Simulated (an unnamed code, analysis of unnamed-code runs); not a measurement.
## The antisite Al_Sr in SrAl2S4 (Cccm) at charge 0

Aim: the structure, spin and electronic states of Al_Sr in SrAl2S4 (Cccm) with charge 0. The model is a cell of 56 host atoms with 1 Sr taken out and 1 Al put in.

Calculated with the unnamed code; plane-wave PAW DFT, PBEsol; relaxation and single points of a defect supercell.

## (1) The starting structure

The cell holds 56 atoms: 7 Sr, 17 Al and 32 S. Its edges and angles: a = 14.695 Å, b = 11.978 Å, c = 11.937 Å, α = 75.8°, β = 52.2°, γ = 52.0°. It derives from SrAl2S4 (space group Cccm). Nearest the centre at fractional (0.875, 0.375, 0.125): Al3 at 0.00 Å, S31 at 3.07 Å, S27 at 3.07 Å, S35 at 3.07 Å, S38 at 3.07 Å, S47 at 3.11 Å, S43 at 3.11 Å, S44 at 3.11 Å.

Screening for the image-charge correction: ε∞ = (5.15, 4.65, 4.64), ε0 = (9.32, 8.46, 7.92), from a response run on this crystal (DFPT, PBEsol) at that run's own cell.

The cell's shortest repeat is 11.8 Å.

Spin is on, and the cell's moment is fixed at 1 μB.

## (2) Relaxing the atoms, PBEsol

Random displacements of about 0.05 Å break the site symmetry at the start, so that the relaxation can reach a distorted minimum if there is one. Forces are taken at the zone centre alone. The electron count is odd, so at least one spin is unpaired; this run locks the moment at 1 μB.

File q0_M1.relax_smeared/input.yaml:

```yaml
crystal:
  lattice:
    - [0.0, 10.36681709, 10.41477452]
    - [5.91708563, 0.0, 10.41477452]
    - [5.91708563, 10.36681709, 0.0]
  atoms:
    - { symbol: Sr, position: [0.375, 0.875, 0.125] }
    - { symbol: Sr, position: [0.375, 0.875, 0.625] }
    - { symbol: Sr, position: [0.875, 0.375, 0.125] }
    - { symbol: Sr, position: [0.875, 0.375, 0.625] }
    - { symbol: Sr, position: [0.125, 0.625, 0.375] }
    - { symbol: Sr, position: [0.125, 0.625, 0.875] }
    - { symbol: Sr, position: [0.625, 0.125, 0.375] }
    - { symbol: Sr, position: [0.625, 0.125, 0.875] }
    - { symbol: Al, position: [0.11860939, 0.88139061, 0.11981368] }
    - { symbol: Al, position: [0.11860939, 0.88139061, 0.61981368] }
    - { symbol: Al, position: [0.61860939, 0.38139061, 0.11981368] }
    - { symbol: Al, position: [0.61860939, 0.38139061, 0.61981368] }
    - { symbol: Al, position: [0.38139061, 0.61860939, 0.38018632] }
    - { symbol: Al, position: [0.38139061, 0.61860939, 0.88018632] }
    - { symbol: Al, position: [0.88139061, 0.11860939, 0.38018632] }
    - { symbol: Al, position: [0.88139061, 0.11860939, 0.88018632] }
    - { symbol: Al, position: [0.36981368, 0.13018632, 0.36860939] }
    - { symbol: Al, position: [0.36981368, 0.13018632, 0.86860939] }
    - { symbol: Al, position: [0.86981368, 0.63018632, 0.36860939] }
    - { symbol: Al, position: [0.86981368, 0.63018632, 0.86860939] }
    - { symbol: Al, position: [0.13018632, 0.36981368, 0.13139061] }
    - { symbol: Al, position: [0.13018632, 0.36981368, 0.63139061] }
    - { symbol: Al, position: [0.63018632, 0.86981368, 0.13139061] }
    - { symbol: Al, position: [0.63018632, 0.86981368, 0.63139061] }
    - { symbol: S, position: [0.32363615, 0.67636385, 0.09106717] }
    - { symbol: S, position: [0.32363615, 0.67636385, 0.59106717] }
    - { symbol: S, position: [0.82363615, 0.17636385, 0.09106717] }
    - { symbol: S, position: [0.82363615, 0.17636385, 0.59106717] }
    - { symbol: S, position: [0.17636385, 0.82363615, 0.40893283] }
    - { symbol: S, position: [0.17636385, 0.82363615, 0.90893283] }
    - { symbol: S, position: [0.67636385, 0.32363615, 0.40893283] }
    - { symbol: S, position: [0.67636385, 0.32363615, 0.90893283] }
    - { symbol: S, position: [0.34106717, 0.15893283, 0.07363615] }
    - { symbol: S, position: [0.34106717, 0.15893283, 0.57363615] }
    - { symbol: S, position: [0.84106717, 0.65893283, 0.07363615] }
    - { symbol: S, position: [0.84106717, 0.65893283, 0.57363615] }
    - { symbol: S, position: [0.15893283, 0.34106717, 0.42636385] }
    - { symbol: S, position: [0.15893283, 0.34106717, 0.92636385] }
    - { symbol: S, position: [0.65893283, 0.84106717, 0.42636385] }
    - { symbol: S, position: [0.65893283, 0.84106717, 0.92636385] }
    - { symbol: S, position: [0.41743096, 0.91743096, 0.33256904] }
    - { symbol: S, position: [0.41743096, 0.91743096, 0.83256904] }
    - { symbol: S, position: [0.91743096, 0.41743096, 0.33256904] }
    - { symbol: S, position: [0.91743096, 0.41743096, 0.83256904] }
    - { symbol: S, position: [0.08256904, 0.08256904, 0.16743096] }
    - { symbol: S, position: [0.08256904, 0.08256904, 0.66743096] }
    - { symbol: S, position: [0.58256904, 0.58256904, 0.16743096] }
    - { symbol: S, position: [0.58256904, 0.58256904, 0.66743096] }
    - { symbol: S, position: [0.08256904, 0.58256904, 0.16743096] }
    - { symbol: S, position: [0.08256904, 0.58256904, 0.66743096] }
    - { symbol: S, position: [0.58256904, 0.08256904, 0.16743096] }
    - { symbol: S, position: [0.58256904, 0.08256904, 0.66743096] }
    - { symbol: S, position: [0.41743096, 0.41743096, 0.33256904] }
    - { symbol: S, position: [0.41743096, 0.41743096, 0.83256904] }
    - { symbol: S, position: [0.91743096, 0.91743096, 0.33256904] }
    - { symbol: S, position: [0.91743096, 0.91743096, 0.83256904] }
  supercell: [1, 1, 1]
  defects: [{ substitution: { at: 2, symbol: Al } }]
basis:
  ecutwfc: 420
  xc_grid: 2
hamiltonian:
  xc: pbesol
kpoints:
  mp_grid: { grid: [1, 1, 1] }
magnetization:
  spin_polarized: true
  initial_magnetization: 1
  spin_locking: { lock_magnetization: hard }
scf:
  occupations: { method: fermi_dirac, width: 0.01 }
  max_iter: 100
output:
  forces: true
  charged_corrections: { epsilon: [5.15, 4.65, 4.64], static_epsilon: [9.32, 8.46, 7.92] }
relax:
  f_tol: 0.01
  max_steps: 80
  random_displacement: { amplitude: 0.05, seed: 5271 }
checkpoint:
  write: "../q0_M1.relax_smeared.run"
  compress: false
  write_wavefunctions: true
  write_every: 100000
```

On the command line:

```console
$ dft run input.yaml --threads 4 --pin off --max-ram 7536MiB --backend cpu --events-out ev --progress --plain --runs-dir out
```

Numbers of over 12 decimals in the logs are rounded to 6 here.

The program printed:

```text
[... repeated set-up lines and file paths are left out, and long positions are rounded to six places ...]
Engine: dft, aarch64-unknown-linux-gnu
Pseudopotentials: kind: paw
Pseudopotential: Sr, paw, valence charge 10, recommended cutoff 420 eV (normal), Sr.paw
Pseudopotential: Al, paw, valence charge 3, recommended cutoff 420 eV (normal), Al.paw
Pseudopotential: S, paw, valence charge 6, recommended cutoff 420 eV (normal), S.paw
Functional definition: PBEsol
  exchange = pbesol_x
  correlation = pbesol_c
Crystal: 56 atoms, lattice volume = 1277.713 Å³
Basis set: ecut = 420 eV, 24919 PW (Γ), exchange–correlation on 200×162×160 points (8 copies of the dense FFT grid, shifted against one another)
Bands: 213, of which v1, the nominal top of the filled ones, is band 157 counted from 1 (156 counted from 0)
Symmetry: 1 space group operations
k-points: 1
Non-local potential: Sr, projectors of the file, l = 0: 3, l = 1: 2, l = 2: 2
Non-local potential: Al, projectors of the file, l = 0: 2, l = 1: 2, l = 2: 1
Non-local potential: S, projectors of the file, l = 0: 2, l = 1: 2, l = 2: 2
PAW form: soft (Blöchl's): semilocal exchange-correlation on the pseudo side does not see the compensation charge
PAW frozen core: Sr, regenerated for the run's functional, and the local potential with it (the file was generated under x = pbe(κ = 0.804, μ = 0.219515), c = pbe(β = 0.066725))
PAW frozen core: Al, regenerated for the run's functional, and the local potential with it (the file was generated under x = pbe(κ = 0.804, μ = 0.219515), c = pbe(β = 0.066725))
PAW frozen core: S, regenerated for the run's functional, and the local potential with it (the file was generated under x = pbe(κ = 0.804, μ = 0.219515), c = pbe(β = 0.066725))
PAW one-centre angular grid: Sr, 110 points (default); XC on 64 Gauss nodes
PAW one-centre angular grid: Al, 110 points (default); XC on 64 Gauss nodes
PAW one-centre angular grid: S, 110 points (default); XC on 64 Gauss nodes
Initial density: superposition of atomic densities (chi_scale 0.1, normalization cell, long waves kept (reshape's long-wave potential 0.20 eV rms))
Starting moments: Σ|m| = 1 μB on 56 of 56 sites
Initial wavefunctions: pseudopotential atomic-orbital guess
Functional: x = pbesol(κ = 0.804, μ = 0.123457), c = pbesol(β = 0.046)
SCF iter   1: F=—  HF=-61768.682131 eV  |F-HF|=—  |Δ(HF+E_count)|=         —  Δρ=1.93e-2 (↑1.84e-2 ↓1.93e-2)  dr2=3.91e1  dr2_m=3.87e-2  M=1.000 μB ∫|m|=1.010 μB  β_m=0.30  ethr=3.10e-3  ⟨swp⟩=9.0  Hψ=2496  notcnv=0  defer=49
preconditioner: auto → Resta (q_TF=auto, 2.158 Å⁻¹)  ε∞=4.3  [insulator: Δε(μ)=0.956 eV  Ē_g=9.200 eV  σ=0.010 eV  W_gap=1.00  n_scr=192 (ndim 8)  ℏωp=16.7 eV  f_vac=0.001  D(μ)=0.00/eV (n_scr^D=0)  ε∞_Penn≈4.3]
spin=Collinear: Resta preconditioning applied to the charge; magnetization (m = ρ↑ − ρ↓) channel mixes plain (no charge-response kernel on spin).
SCF iter   2: F=—  HF=-61761.874900 eV  |F-HF|=—  |Δ(HF+E_count)|=    6.81e0  Δρ=1.36e-2 (↑1.31e-2 ↓1.36e-2)  dr2=1.84e1  dr2_m=2.08e-2  M=1.000 μB ∫|m|=1.013 μB  β_m=0.63  ethr=3.10e-3  ⟨swp⟩=4.0  Hψ=814  notcnv=0  defer=100
SCF iter   3: F=—  HF=-61755.670392 eV  |F-HF|=—  |Δ(HF+E_count)|=    6.20e0  Δρ=2.57e-3 (↑2.55e-3 ↓2.57e-3)  dr2=4.57e-1  dr2_m=1.61e-4  M=1.000 μB ∫|m|=1.047 μB  β_m=0.78  ethr=3.10e-3  ⟨swp⟩=5.0  Hψ=743  notcnv=0  defer=103
SCF iter   4: F=—  HF=-61755.649988 eV  |F-HF|=—  |Δ(HF+E_count)|=   2.04e-2  Δρ=7.23e-4 (↑7.23e-4 ↓7.12e-4)  dr2=4.87e-2  dr2_m=1.18e-5  M=1.000 μB ∫|m|=1.051 μB  β_m=0.83  ethr=1.46e-4  ⟨swp⟩=6.0  Hψ=665  notcnv=0  defer=100
SCF iter   5: F=—  HF=-61755.666314 eV  |F-HF|=—  |Δ(HF+E_count)|=   1.63e-2  Δρ=2.07e-4 (↑2.06e-4 ↓2.07e-4)  dr2=5.32e-3  dr2_m=2.36e-6  M=1.000 μB ∫|m|=1.049 μB  β_m=0.91  ethr=1.56e-5  ⟨swp⟩=4.0  Hψ=596  notcnv=0  defer=100
SCF iter   6: F=—  HF=-61755.674548 eV  |F-HF|=—  |Δ(HF+E_count)|=   8.23e-3  Δρ=7.71e-5 (↑7.71e-5 ↓7.66e-5)  dr2=8.24e-4  dr2_m=2.27e-7  M=1.000 μB ∫|m|=1.050 μB  β_m=0.96  ethr=1.70e-6  ⟨swp⟩=4.0  Hψ=593  notcnv=0  defer=100
SCF iter   7: F=—  HF=-61755.677560 eV  |F-HF|=—  |Δ(HF+E_count)|=   3.01e-3  Δρ=2.73e-5 (↑2.73e-5 ↓2.73e-5)  dr2=8.95e-5  dr2_m=9.39e-8  M=1.000 μB ∫|m|=1.049 μB  β_m=0.98  ethr=2.63e-7  ⟨swp⟩=3.0  Hψ=687  notcnv=0  defer=100
SCF iter   8: F=—  HF=-61755.677754 eV  |F-HF|=—  |Δ(HF+E_count)|=   1.94e-4  Δρ=9.81e-6 (↑9.68e-6 ↓9.81e-6)  dr2=8.71e-6  dr2_m=7.39e-9  M=1.000 μB ∫|m|=1.049 μB  β_m=0.99  ethr=2.86e-8  ⟨swp⟩=2.0  Hψ=595  notcnv=0  defer=100
SCF iter   9: F=-61755.677768 eV  HF=-61755.677768 eV  |F-HF|=5.33e-8  |Δ(HF+E_count)|=   1.40e-5  Δρ=2.92e-6 (↑2.90e-6 ↓2.92e-6)  dr2=7.69e-7  dr2_m=8.19e-10  M=1.000 μB ∫|m|=1.049 μB  ethr=7.99e-10  ⟨swp⟩=4.0  Hψ=1358  notcnv=0
SCF 1 converged in 9 iterations: F = -61755.677768 eV  dr2 = 7.69e-7
  greatest PAW one-centre occupation: 0.986 electrons in one spin orbital (limit 2), on the Sr atom at site 3 (counted from 0), in its partial waves of l = 0
relax step   1: F+E_penalty+E_count = -61755.67776826 eV  Δ(F+E_penalty+E_count) = +0.000e0 eV  max|allowed force component| = 1.096e0 eV/Å  Δτ_max = 0.0000 Å  (9 SCF iters, dr2 threshold 2.50e-6 eV, accepted)
[... the SCF cycles and remarks between the steps are left out from here to the last step ...]
relax step   2: F+E_penalty+E_count = -61756.25261093 eV  Δ(F+E_penalty+E_count) = -5.748e-1 eV  max|allowed force component| = 3.962e-1 eV/Å  Δτ_max = 0.1763 Å  (6 SCF iters, dr2 threshold 7.51e-5 eV, accepted)
relax step   3: F+E_penalty+E_count = -61756.45975526 eV  Δ(F+E_penalty+E_count) = -2.071e-1 eV  max|allowed force component| = 1.269e-1 eV/Å  Δτ_max = 0.2000 Å  (7 SCF iters, dr2 threshold 9.81e-6 eV, accepted)
relax step   4: F+E_penalty+E_count = -61756.52096032 eV  Δ(F+E_penalty+E_count) = -6.121e-2 eV  max|allowed force component| = 1.228e-1 eV/Å  Δτ_max = 0.2000 Å  (7 SCF iters, dr2 threshold 1.65e-6 eV, accepted)
relax step   5: F+E_penalty+E_count = -61756.54122629 eV  Δ(F+E_penalty+E_count) = -2.027e-2 eV  max|allowed force component| = 1.986e-1 eV/Å  Δτ_max = 0.1957 Å  (7 SCF iters, dr2 threshold 1.55e-6 eV, accepted)
relax step   6: F+E_penalty+E_count = -61756.57379580 eV  Δ(F+E_penalty+E_count) = -3.257e-2 eV  max|allowed force component| = 6.597e-2 eV/Å  Δτ_max = 0.2000 Å  (6 SCF iters, dr2 threshold 3.70e-5 eV, accepted)
relax step   7: F+E_penalty+E_count = -61756.57988964 eV  Δ(F+E_penalty+E_count) = -6.094e-3 eV  max|allowed force component| = 2.073e-2 eV/Å  Δτ_max = 0.0446 Å  (7 SCF iters, dr2 threshold 4.80e-7 eV, accepted)
relax step   8: F+E_penalty+E_count = -61756.58051557 eV  Δ(F+E_penalty+E_count) = -6.259e-4 eV  max|allowed force component| = 1.121e-2 eV/Å  Δτ_max = 0.0115 Å  (6 SCF iters, accepted)
SCF iter   1: F=—  HF=-61756.579552 eV  |F-HF|=—  |Δ(HF+E_count)|=         —  Δρ=5.26e-5 (↑5.11e-5 ↓5.26e-5)  dr2=2.22e-4  dr2_m=3.30e-7  M=1.000 μB ∫|m|=1.056 μB  β_m=0.30  ethr=4.33e-7  ⟨swp⟩=5.0  Hψ=1182  notcnv=0  defer=103
SCF iter   2: F=—  HF=-61756.579476 eV  |F-HF|=—  |Δ(HF+E_count)|=   7.61e-5  Δρ=3.56e-5 (↑3.52e-5 ↓3.56e-5)  dr2=9.29e-5  dr2_m=1.69e-7  M=1.000 μB ∫|m|=1.056 μB  β_m=0.57  ethr=7.10e-8  ⟨swp⟩=1.5  Hψ=491  notcnv=0  defer=103
SCF iter   3: F=—  HF=-61756.580586 eV  |F-HF|=—  |Δ(HF+E_count)|=   1.11e-3  Δρ=6.90e-6 (↑6.90e-6 ↓6.82e-6)  dr2=2.38e-6  dr2_m=1.22e-8  M=1.000 μB ∫|m|=1.056 μB  β_m=0.70  ethr=2.97e-8  ⟨swp⟩=2.0  Hψ=622  notcnv=0  defer=103
SCF iter   4: F=—  HF=-61756.580586 eV  |F-HF|=—  |Δ(HF+E_count)|=   9.54e-8  Δρ=1.62e-6 (↑1.62e-6 ↓1.53e-6)  dr2=1.49e-7  dr2_m=9.36e-10  M=1.000 μB ∫|m|=1.056 μB  β_m=0.74  ethr=7.60e-10  ⟨swp⟩=2.0  Hψ=628  notcnv=0  defer=103
SCF iter   5: F=-61756.580586 eV  HF=-61756.580586 eV  |F-HF|=7.81e-9  |Δ(HF+E_count)|=   3.42e-8  Δρ=4.70e-7 (↑4.70e-7 ↓4.62e-7)  dr2=1.21e-8  dr2_m=1.08e-10  M=1.000 μB ∫|m|=1.056 μB  ethr=3.19e-11  ⟨swp⟩=4.0  Hψ=1099  notcnv=0
SCF 9 converged in 5 iterations: F = -61756.580586 eV  dr2 = 1.21e-8
relax step   9: F+E_penalty+E_count = -61756.58058574 eV  Δ(F+E_penalty+E_count) = -7.017e-5 eV  max|allowed force component| = 3.552e-3 eV/Å  Δτ_max = 0.0048 Å  (5 SCF iters, accepted)
NSCF: frozen V_eff on 1 k-points
the band table was solved once a step of the walk had ended and its energy, with any forces and stress, was formed, with the checks that follow a solve (2201 applications of the Hamiltonian). They found nothing against the state; [...]
SCF converged after 5 iterations
Magnetization: 1.0000 μB (157.0000 up, 156.0000 down)
Absolute magnetization: 1.0566 μB (∫|ρ↑−ρ↓|, with the PAW one-centre terms)
Spin contamination: 0.0028 ħ² per cell (⟨S²⟩ above its minimum at these occupations)
Per-site moments (μB) at R_I (Å): [(0.00212846, 1.247611), (0.000384144, 1.263548), (0.298461, 1.077200), [... 53 left out ...]
Free energy (F): -61756.580586 eV
Harris-Foulkes:  -61756.580586 eV  (|F-HF|=7.81e-9)
Internal energy: -61756.580586 eV  (E = F + TS)
E sigma→0 (E₀):  -61756.580586 eV
Fermi energy:    5.954697 (↑ 6.633780, ↓ 5.315710) eV
--- Per-component energies (eV) ---
  E_band       = -910.251625
  E_kinetic    = 5553.702329
  E_local      = -9759.392185  (includes V_loc(G=0)·N_el)
  E_nonlocal   = 2509.189138
  E_hartree    = 2872.271310
  E_xc         = -4964.608113
  E_vxc        = -4444.673542  (∫ρ·V_xc dr)
  E_paw        = -44936.958893  (= ΣΔE_a)
  E_vpaw       = -513.620461  (= ΣTr[D̂ρ^β])
  E_aug_tail   = 0.000000  (compensation charges beyond the density's cutoff)
  E_ewald      = -13034.032345
  E_core_change = 3.248173  (= ΣΔE_core)
  E_smearing   = -0.000000  (= −TS)
  E_closure    = -0.000000  (closes the sum)
  Σ components = -61756.580586   (vs F -61756.580586, Δ=0.00e0)
--- Forces (eV/Å), atoms counted from 1 ---
  atom   1  Sr    -0.00150321    -0.00355169    -0.00081183
  atom   2  Sr    -0.00077077     0.00110788    -0.00093117
  atom   3  Al     0.00020874     0.00131734    -0.00165132
  [... 17 atoms left out ...]
  atom  21  Al     0.00044672    -0.00054963    -0.00009444
  [... 5 atoms left out ...]
  atom  27  S      0.00058346    -0.00045278    -0.00003319
  [... 3 atoms left out ...]
  atom  31  S     -0.00041918     0.00051812    -0.00064397
  [... 3 atoms left out ...]
  atom  35  S      0.00080614    -0.00128721     0.00033140
  [... 2 atoms left out ...]
  atom  38  S      0.00012486    -0.00011876     0.00108975
  [... 4 atoms left out ...]
  atom  43  S      0.00060540     0.00057828     0.00024930
  atom  44  S      0.00002877    -0.00077175     0.00176202
  atom  45  S     -0.00026437     0.00168926     0.00160951
  [... 1 atom left out ...]
  atom  47  S      0.00165288    -0.00039440    -0.00084550
  [... 9 atoms left out ...]
  max |Σ_I F_I| component: 4.42e-5 eV/Å
--- Band table (eV) ---
  k-point 0 ↑: bands = ["-29.3165", "-29.3097", "-29.2628", "-29.2624", [... 205 left out ...] "10.5166", "10.5822", "10.5916", "10.6123"]
  k-point 0 ↓: bands = ["-29.3165", "-29.3096", "-29.2622", "-29.2618", [... 205 left out ...] "10.5346", "10.6026", "10.6104", "10.6388"]
--- Relaxed structure (9 steps of the walk, 9 accepted, 0 SCFs on fresh bases) ---
  F+E_penalty+E_count = -61756.58058574 eV   max|allowed force component| = 3.552e-3 eV/Å
  atoms:
    - { symbol: Sr, position: [0.378103, 0.873019, 0.122975] }
    - { symbol: Sr, position: [0.382606, 0.867854, 0.616914] }
    - { symbol: Al, position: [0.934886, 0.315623, 0.064538] }
    [... 17 atoms left out ...]
    - { symbol: Al, position: [0.121860, 0.366603, 0.139862] }
    [... 5 atoms left out ...]
    - { symbol: S, position: [0.833532, 0.188008, 0.082850] }
    [... 3 atoms left out ...]
    - { symbol: S, position: [0.667697, 0.332879, 0.409040] }
    [... 3 atoms left out ...]
    - { symbol: S, position: [0.840320, 0.659938, 0.081892] }
    [... 2 atoms left out ...]
    - { symbol: S, position: [0.145559, 0.333812, 0.937048] }
    [... 4 atoms left out ...]
    - { symbol: S, position: [0.911561, 0.416792, 0.340726] }
    - { symbol: S, position: [0.926270, 0.404894, 0.846288] }
    - { symbol: S, position: [0.072444, 0.097280, 0.153910] }
    [... 1 atom left out ...]
    - { symbol: S, position: [0.580873, 0.591648, 0.165881] }
    [... 9 atoms left out ...]
```

It took 90 s on 4 threads of Arm Neoverse V2, shared host; peak memory 2 GiB.

Step by step:

```tsv
step	energy less that of the first step (eV)	largest force component (eV/Å)
1	0.0000	1.0961
2	-0.5748	0.3962
3	-0.7820	0.1269
4	-0.8432	0.1228
5	-0.8635	0.1986
6	-0.8960	0.0660
7	-0.9021	0.0207
8	-0.9027	0.0112
9	-0.9028	0.0036
```

The atoms that moved most (Å, from the sites as typed, ahead of the random displacement, the mean shift of all atoms taken out):

```tsv
atom	dx	dy	dz	length
Al3	-0.707	-0.001	0.001	0.707
S45	0.009	-0.240	0.043	0.244
S44	0.009	0.239	-0.043	0.243
S27	0.022	0.023	0.220	0.222
S38	0.022	-0.023	-0.219	0.222
Al15	0.050	-0.139	0.041	0.153
Al20	0.050	0.138	-0.041	0.152
Al21	0.033	0.007	-0.125	0.129
```

The largest force component ends at 0.0036 eV/Å, within the tolerance of 0.01 eV/Å. The energy fell by 0.90 eV, counted from the randomly displaced start.

Neighbours of Al3 at the end:

```tsv
atom	distance (Å)
S44	2.611
S45	2.612
S38	2.616
S27	2.616
S35	3.462
S31	3.464
S47	3.536
S43	3.538
```

[end of part 1 of 2]

[Logs are printed without paths, hosts, clocks, repeated set-up lines and the standing remarks that a program may print on its own settings, such as how far it seeks lower states.]

[Hosts, paths, dates, database ids (printed as entryN), source tags and the programs' standing remarks are cut or masked in the printed files.]

[A defect's name tells the site on which it was built; relaxed atoms can leave that site.]

[For some hosts the program warned that the k-mesh of the response run may be too coarse for force constants and the static dielectric constant; such warnings are not shown here.]
